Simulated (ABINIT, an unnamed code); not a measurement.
# Converging GW for PbBrCl (P4/nmm) in ABINIT

Aim: raise bands and screening cutoff together for PbBrCl (P4/nmm) and follow gap and time.

Method: LDA and many-body steps on it, plane waves, in ABINIT 10.8.3.

### Step 1. Set-up

It takes space group P4/nmm (No. 129, tetragonal). Conventional cell: a = 4.703 Å, b = 4.703 Å, c = 7.902 Å, α = 90.00°, β = 90.00°, γ = 90.00°. Nearest to Pb lie 4 Cl at 2.99 Å and 5 Br at 3.18 to 3.48 Å. Nearest to Br lie 5 Pb at 3.18 to 3.48 Å. Nearest to Cl lie 4 Pb at 2.99 Å. Farther neighbours and most contacts between anions are not listed.

The cell and positions are those that the Materials Project relaxed with its own functionals (PBE, PBE+U or r2SCAN), kept fixed. Spin-orbit coupling is left out unless a step names it.

### Step 2. Empty states on the mesh, 2×2×1 mesh, 362 bands

This step: ABINIT 10.8.3; DFT, LDA, plane waves, norm-conserving pseudopotentials.

The sums over transitions need many empty states on a uniform mesh; this step solves for them.

Input file run.abi:

```
acell 3*1.0 Angstrom
rprim 
  4.703055000000 0.000000000000 0.000000000000
  0.000000000000 4.703055000000 0.000000000000
  0.000000000000 0.000000000000 7.902407000000
ntypat 3
znucl 82 35 17
natom 6
typat 1 1 2 2 3 3
xred 
  0.500000000000 0.000000000000 0.766938000000
  0.000000000000 0.500000000000 0.233062000000
  0.000000000000 0.500000000000 0.635174000000
  0.500000000000 0.000000000000 0.364826000000
  0.000000000000 0.000000000000 0.000000000000
  0.500000000000 0.500000000000 0.000000000000
pp_dirpath "pseudos"
pseudos "Pb.upf, Br.upf, Cl.upf"
ecut 34
ngkpt 2 2 1
nshiftk 1
shiftk 0 0 0
kptopt 1
chksymbreak 0
iscf -2
irdden 1
istwfk *1
nband 362
nbdbuf 32
tolwfr 1e-09
nstep 60
prtvol 0
indata_prefix "in"
outdata_prefix "out"
tmpdata_prefix "tmp"
```

On the command line:

```
> OMP_NUM_THREADS=1 mpirun -n 4 abinit run.abi > log
```

Numbers of over 12 decimals in the logs are rounded to 6 here.

The program printed:

```text
.Version 10.8.3 of ABINIT. v10.8.2 released Aug 2026.

 Symmetries : space group P4/n m m (#129); Bravais tP (primitive tetrag.)
[... echo of the input left out ...]
== DATASET  1 ==================================================================
-   mpi_nproc: 4, omp_nthreads: 1 (-1 if OMP is not activated)
-    --> not optimal distribution: autoparal keyword recommended in input file <--

--- !DatasetInfo
iteration_state: {dtset: 1, }
dimensions: {natom: 6, nkpt: 3, mband: 362, nsppol: 1, nspinor: 1, nspden: 1, mpw: 11227, }
cutoff_energies: {ecut:  34.0, pawecutdg:  -1.0, }
[...]
2.89239    2.89239    2.91697    2.92023    2.92552    2.95221    2.98024    2.98690
   2.98703    2.99797    3.00947    3.01268    3.01588    3.02378    3.03072    3.03580
   3.03795    3.03925
 prteigrs : prtvol=0 or 1, do not print more k-points.

== END DATASET(S) ==============================================================
================================================================================

 -outvars: echo values of variables after computation  --------
            nband         362
             nkpt           3
          spgroup         129
 [... the other variables as echoed above ...]

 Calculation completed.
```

Elapsed: 8.7 min, on 4 MPI ranks of Intel Xeon Platinum 8259CL at 2.50GHz (Skylake/Cascade Lake), shared host; peak memory 0.59 GiB.

Numbers from this step:

| Item | Value |
| --- | --- |
| gap | 3.637 eV |
| k of the valence top | 0.5, 0.5, 0 |
| k of the conduction bottom | 0.5, 0, 0 |
| least direct gap | 3.748 eV |
| k points computed | 3 |
| lowest point of the top converged band, above the valence top | 72.9450 eV |

On this mesh the gap is 3.637 eV.

The density comes from a self-consistent run that is not shown.

### Step 3. Screening, 2×2×1 mesh, 81 bands, screening to 62.6 eV

The RPA dielectric matrix is built and inverted for each q.

This step: RPA screening on LDA, plane waves, norm-conserving pseudopotentials.

Edit run.abi of step 2 so:

```diff
@@ -24,10 +24,11 @@
 chksymbreak 0
-iscf -2
-irdden 1
 istwfk *1
-nband 362
-nbdbuf 32
-tolwfr 1e-09
-nstep 60
-prtvol 0
+occopt 1
+irdwfk 1
+optdriver 3
+nband 81
+ecuteps 2.3
+inclvkb 2
+awtr 1
+symchi 1
 indata_prefix "in"
```

The program printed:

```text
.Version 10.8.3 of ABINIT. v10.8.2 released Aug 2026.

 Symmetries : space group P4/n m m (#129); Bravais tP (primitive tetrag.)
[... echo of the input left out ...]
== DATASET  1 ==================================================================
-   mpi_nproc: 4, omp_nthreads: 1 (-1 if OMP is not activated)

--- !DatasetInfo
iteration_state: {dtset: 1, }
dimensions: {natom: 6, nkpt: 3, mband: 81, nsppol: 1, nspinor: 1, nspden: 1, mpw: 11227, }
cutoff_energies: {ecut:  34.0, pawecutdg:  -1.0, }
electrons: {nelect:   9.20000000E+01, charge:   0.00000000E+00, occopt:   1.00000000E+00, tsmear:   1.00000000E-02, }

 SCREENING: Calculation of the susceptibility and dielectric matrices

 Based on a program developped by R.W. Godby, V. Olevano, G. Onida, and L. Reining.
 Incorporated in ABINIT by V. Olevano, G.-M. Rignanese, and M. Torrent.
.Using double precision arithmetic ; gwpc =  8

[... cell and pseudopotentials left out ...]
--------------------------------------------------------------------------------

 ==== K-mesh for the wavefunctions ====
 Number of points in the irreducible wedge :     3
[... list of points left out ...]
 Together with 16 symmetry operations and time-reversal symmetry
 yields     4 points in the full Brillouin Zone.

 ==== Q-mesh for the screening function ====
 Number of points in the irreducible wedge :     3
[... list of points left out ...]
 Together with 16 symmetry operations and time-reversal symmetry
 yields     4 points in the full Brillouin Zone.

 setmesh: FFT mesh size selected  =    30x   30x   50
          total number of points  =        45000

 vcoul_init : cutoff-mode = AUXILIARY_FUNCTION
 q-points for optical limit:   1
     1)      0.000010    0.000020    0.000030

- screening: taking advantage of time-reversal symmetry
- Maximum band index for partially occupied states nbvw = 46
- Remaining bands to be divided among processors   nbcw = 35
- Number of bands treated by each node ~8

 Number of electrons calculated from density =   92.0000; Expected =   92.0000
 average of density, n =  0.077996
 r_s =    1.4519
 omega_plasma =   26.9396 [eV]

 calculating chi0 at frequencies [eV] :
  1    0.000000E+00    0.000000E+00
  2    0.000000E+00    2.693962E+01

--------------------------------------------------------------------------------
  q-point number  1        q = ( 0.000000, 0.000000, 0.000000) [r.l.u.]
--------------------------------------------------------------------------------
[... chi0 elements left out ...]
 For q-point:  0.000010 0.000020 0.000030
  dielectric constant =   5.9136
  dielectric constant without local fields =   6.6892

  Average fulfillment of the sum rule on Im[epsilon] for q-point    1 :     23.87  [%]
[... wings left out ...]
  q-point number  2        q = ( 0.500000, 0.000000, 0.000000) [r.l.u.]
--------------------------------------------------------------------------------
[... chi0 elements left out ...]
  Average fulfillment of the sum rule on Im[epsilon] for q-point    2 :     27.43  [%]

 [... 1 further q-points ...]
```

Elapsed: 28 s, on 4 MPI ranks; peak memory 1.2 GiB.

This step gave:

```yaml
eps_infinity_with_local_fields_on_this_mesh_along_the_program_s_q_direction: 5.914
the_same_without_local_fields: 6.689
plasma_frequency: 26.94 eV
plane_waves_in_the_screening_matrix: 183
```

Local fields lower ε∞ by 12 %. On a Γ-centred mesh this coarse the value itself is usually too large, while a short band sum pulls it down.

### Step 4. 81 bands, 62.6 eV

The self-energy is evaluated for the states that the input lists, and the levels follow from it, in one-shot runs by the linearised quasiparticle equation.

This step: G0W0 on LDA, plane waves, norm-conserving pseudopotentials.

Edit run.abi of step 3 so:

```diff
@@ -27,8 +27,19 @@
 irdwfk 1
-optdriver 3
+optdriver 4
 nband 81
+gwcalctyp 0
+ecutsigx 34
+symsigma 1
+nkptgw 3
+kptgw 
+  0.5000000000 0.5000000000 0.0000000000
+  0.5000000000 0.0000000000 0.0000000000
+  0.0000000000 0.0000000000 0.0000000000
+bdgw 
+  45 48
+  45 48
+  44 49
 ecuteps 2.3
-inclvkb 2
-awtr 1
-symchi 1
+irdscr 1
+ppmodel 1
 indata_prefix "in"
```

The program printed:

```text
.Version 10.8.3 of ABINIT. v10.8.2 released Aug 2026.

 Symmetries : space group P4/n m m (#129); Bravais tP (primitive tetrag.)
[... echo of the input left out ...]
== DATASET  1 ==================================================================
-   mpi_nproc: 4, omp_nthreads: 1 (-1 if OMP is not activated)

--- !DatasetInfo
iteration_state: {dtset: 1, }
dimensions: {natom: 6, nkpt: 3, mband: 81, nsppol: 1, nspinor: 1, nspden: 1, mpw: 11227, }
cutoff_energies: {ecut:  34.0, pawecutdg:  -1.0, }
electrons: {nelect:   9.20000000E+01, charge:   0.00000000E+00, occopt:   1.00000000E+00, tsmear:   1.00000000E-02, }

 SIGMA: Calculation of the GW corrections

 Based on a program developped by R.W. Godby, V. Olevano, G. Onida, and L. Reining.
 Incorporated in ABINIT by V. Olevano, G.-M. Rignanese, and M. Torrent.
.Using double precision arithmetic ; gwpc =  8

[... cell and pseudopotentials left out ...]
--------------------------------------------------------------------------------

 ==== K-mesh for the wavefunctions ====
 Number of points in the irreducible wedge :     3
[... list of points left out ...]
 Together with 16 symmetry operations and time-reversal symmetry
 yields     4 points in the full Brillouin Zone.

 ==== Q-mesh for screening function ====
 Number of points in the irreducible wedge :     3
[... list of points left out ...]
 Together with 16 symmetry operations and time-reversal symmetry
 yields     4 points in the full Brillouin Zone.

 vcoul_init : cutoff-mode = AUXILIARY_FUNCTION
 q-points for optical limit:   1
     1)      0.000010    0.000020    0.000030
 setmesh: FFT mesh size selected  =    48x   48x   80
          total number of points  =       184320

 Number of electrons calculated from density =   92.0000; Expected =   92.0000
 average of density, n =  0.077996
 r_s =    1.4519
 omega_plasma =   26.9396 [eV]

 === KS Band Gaps ===
  >>>> For spin  1
   Minimum direct gap =   3.7480 [eV], located at k-point      :   0.5000  0.0000  0.0000
   Fundamental gap    =   3.6374 [eV], Top of valence bands at :   0.5000  0.5000  0.0000
                                       Bottom of conduction at :   0.5000  0.0000  0.0000
 SIGMA fundamental parameters:
 PLASMON POLE MODEL  1
 number of plane-waves for SigmaX                11227
 number of plane-waves for SigmaC and W            183
 number of plane-waves for wavefunctions         11227
 number of bands                                    81
 number of independent spin polarizations            1
 number of spinorial components                      1
 number of k-points in IBZ                           3
 number of q-points in IBZ                           3
 number of symmetry operations                      16
 number of k-points in BZ                            4
 number of q-points in BZ                            4
 number of frequencies for dSigma/dE                 9
 frequency step for dSigma/dE [eV]                0.25
 number of omega for Sigma on real axis              0
 max omega for Sigma on real axis  [eV]           0.00
 zcut for avoiding poles [eV]                     0.10

 EPSILON^-1 parameters (SCR file):
 dimension of the eps^-1 matrix on file            183
 dimension of the eps^-1 matrix used               183
 number of plane-waves for wavefunctions         11227
 number of bands                                    81
 number of q-points in IBZ                           3
 number of frequencies                               2
 number of real frequencies                          1
 number of imag frequencies                          1

 matrix elements of self-energy operator (all in [eV])

 Perturbative Calculation

--- !SelfEnergy_ee
iteration_state: {dtset: 1, }
kpoint     : [   0.500,    0.500,    0.000, ]
spin       : 1
KS_gap     :    4.315
QP_gap     :    6.308
Delta_QP_KS:    1.992
data: !SigmaeeData |
     Band     E0 <VxcDFT>   SigX SigC(E0)      Z dSigC/dE  Sig(E)    E-E0       E
       45   2.474 -15.003 -19.261   3.603   0.787  -0.270 -15.519  -0.516   1.958
       46   2.474 -15.003 -19.261   3.603   0.787  -0.270 -15.519  -0.516   1.958
       47   6.790 -12.424  -8.155  -2.466   0.818  -0.222 -10.948   1.476   8.266
       48   6.790 -12.424  -8.155  -2.466   0.818  -0.222 -10.948   1.476   8.266

--- !SelfEnergy_ee
iteration_state: {dtset: 1, }
kpoint     : [   0.500,    0.000,    0.000, ]
spin       : 1
KS_gap     :    3.748
QP_gap     :    5.540
Delta_QP_KS:    1.792
data: !SigmaeeData |
     Band     E0 <VxcDFT>   SigX SigC(E0)      Z dSigC/dE  Sig(E)    E-E0       E
       45   2.364 -14.808 -18.880   3.593   0.786  -0.273 -15.185  -0.376   1.987
       46   2.364 -14.808 -18.880   3.593   0.786  -0.273 -15.185  -0.376   1.987
[...]
--- !SelfEnergy_ee
iteration_state: {dtset: 1, }
kpoint     : [   0.000,    0.000,    0.000, ]
spin       : 1
KS_gap     :    4.347
QP_gap     :    6.333
Delta_QP_KS:    1.985
data: !SigmaeeData |
     Band     E0 <VxcDFT>   SigX SigC(E0)      Z dSigC/dE  Sig(E)    E-E0       E
[...]
47   6.410 -11.912  -7.579  -2.522   0.823  -0.215 -10.421   1.491   7.901
       48   6.504 -12.003  -7.677  -2.428   0.818  -0.222 -10.450   1.553   8.057
       49   6.504 -12.003  -7.677  -2.428   0.818  -0.222 -10.450   1.553   8.057

 New Fermi energy :        1.599215E-01 Ha ,    4.351685E+00 eV

 === QP Band Gaps ===
  >>>> For spin  1
   Minimum direct gap =   5.5399 [eV], located at k-point      :   0.5000  0.0000  0.0000
   Fundamental gap    =   5.5399 [eV], Top of valence bands at :   0.5000  0.0000  0.0000
                                       Bottom of conduction at :   0.5000  0.0000  0.0000

== END DATASET(S) ==============================================================
================================================================================

 -outvars: echo values of variables after computation  --------
           etotal      0.0000000000E+00
            nband          81
             nkpt           3
          spgroup         129
 [... the other variables as echoed above ...]

 Calculation completed.
```

Elapsed: 14 s, on 4 MPI ranks; peak memory 1.1 GiB.

This step gave:

| Quantity | Value |
| --- | --- |
| G0W0 gap on the points computed | 5.54 eV |
| starting gap on the mesh | 3.637 eV |
| k of the valence top | 0.5, 0, 0 |
| k of the conduction bottom | 0.5, 0, 0 |
| Z at the valence top | 0.786 |
| Z at the conduction bottom | 0.819 |
| least direct G0W0 gap on the computed points | 5.54 eV |

The gap on the mesh goes from 3.64 eV to 5.54 eV, a correction of +1.90 eV.

### Step 5. Screening, 2×2×1 mesh, 161 bands, screening to 114.3 eV

This step: RPA screening on LDA, plane waves, norm-conserving pseudopotentials.

Edit run.abi of step 4 so:

```diff
@@ -27,19 +27,8 @@
 irdwfk 1
-optdriver 4
-nband 81
-gwcalctyp 0
-ecutsigx 34
-symsigma 1
-nkptgw 3
-kptgw 
-  0.5000000000 0.5000000000 0.0000000000
-  0.5000000000 0.0000000000 0.0000000000
-  0.0000000000 0.0000000000 0.0000000000
-bdgw 
-  45 48
-  45 48
-  44 49
-ecuteps 2.3
-irdscr 1
-ppmodel 1
+optdriver 3
+nband 161
+ecuteps 4.2
+inclvkb 2
+awtr 1
+symchi 1
 indata_prefix "in"
```

The program printed:

```text
.Version 10.8.3 of ABINIT. v10.8.2 released Aug 2026.

 Symmetries : space group P4/n m m (#129); Bravais tP (primitive tetrag.)
[... echo of the input left out ...]
== DATASET  1 ==================================================================
-   mpi_nproc: 4, omp_nthreads: 1 (-1 if OMP is not activated)

--- !DatasetInfo
iteration_state: {dtset: 1, }
dimensions: {natom: 6, nkpt: 3, mband: 161, nsppol: 1, nspinor: 1, nspden: 1, mpw: 11227, }
cutoff_energies: {ecut:  34.0, pawecutdg:  -1.0, }
electrons: {nelect:   9.20000000E+01, charge:   0.00000000E+00, occopt:   1.00000000E+00, tsmear:   1.00000000E-02, }

 SCREENING: Calculation of the susceptibility and dielectric matrices

 Based on a program developped by R.W. Godby, V. Olevano, G. Onida, and L. Reining.
 Incorporated in ABINIT by V. Olevano, G.-M. Rignanese, and M. Torrent.
.Using double precision arithmetic ; gwpc =  8

[... cell and pseudopotentials left out ...]
--------------------------------------------------------------------------------

 ==== K-mesh for the wavefunctions ====
 Number of points in the irreducible wedge :     3
[... list of points left out ...]
 Together with 16 symmetry operations and time-reversal symmetry
 yields     4 points in the full Brillouin Zone.

 ==== Q-mesh for the screening function ====
 Number of points in the irreducible wedge :     3
[... list of points left out ...]
 Together with 16 symmetry operations and time-reversal symmetry
 yields     4 points in the full Brillouin Zone.

 setmesh: FFT mesh size selected  =    32x   32x   54
          total number of points  =        55296

 vcoul_init : cutoff-mode = AUXILIARY_FUNCTION
 q-points for optical limit:   1
     1)      0.000010    0.000020    0.000030

- screening: taking advantage of time-reversal symmetry
- Maximum band index for partially occupied states nbvw = 46
- Remaining bands to be divided among processors   nbcw = 115
- Number of bands treated by each node ~28

 Number of electrons calculated from density =   92.0000; Expected =   92.0000
 average of density, n =  0.077996
 r_s =    1.4519
 omega_plasma =   26.9396 [eV]

 calculating chi0 at frequencies [eV] :
  1    0.000000E+00    0.000000E+00
  2    0.000000E+00    2.693962E+01

--------------------------------------------------------------------------------
  q-point number  1        q = ( 0.000000, 0.000000, 0.000000) [r.l.u.]
--------------------------------------------------------------------------------
[... chi0 elements left out ...]
 For q-point:  0.000010 0.000020 0.000030
  dielectric constant =   5.9107
  dielectric constant without local fields =   6.8124

  Average fulfillment of the sum rule on Im[epsilon] for q-point    1 :     48.94  [%]
[... wings left out ...]
  q-point number  2        q = ( 0.500000, 0.000000, 0.000000) [r.l.u.]
--------------------------------------------------------------------------------
[... chi0 elements left out ...]
  Average fulfillment of the sum rule on Im[epsilon] for q-point    2 :     52.21  [%]

 [... 1 further q-points ...]
```

Elapsed: 1.9 min, on 4 MPI ranks; peak memory 1.5 GiB.

This step gave:

```
ε∞ with local fields, on this mesh, along the program's q direction : 5.911
the same without local fields                                       : 6.812
plasma frequency                                                    : 26.94 eV
plane waves in the screening matrix                                 : 469
```

(Continued in part 2 of 2.)

[Paths, hosts, dates, memory and timing lines, banners, echoed tables and standing remarks are left out of the program output.]

[Logs are printed without paths, hosts, clocks, repeated set-up lines and the standing remarks that a program may print on its own settings, such as how far it seeks lower states.]

[Runs of the session that timed out or met a known fault of the program may be left out.]

[Hosts, paths, dates, database ids (printed as entryN), source tags and the programs' standing remarks are cut or masked in the printed files.]

[G0W0 gaps are taken among the corrected bands and points alone; a level outside them can change the order at an edge.]

[Where the unnamed code stands beside ABINIT at settings called matched, ABINIT's density can come from a denser mesh and the files from another edition; pairs whose starting gaps differed by over 0.03 eV were left out, so agreement reads better than it is.]
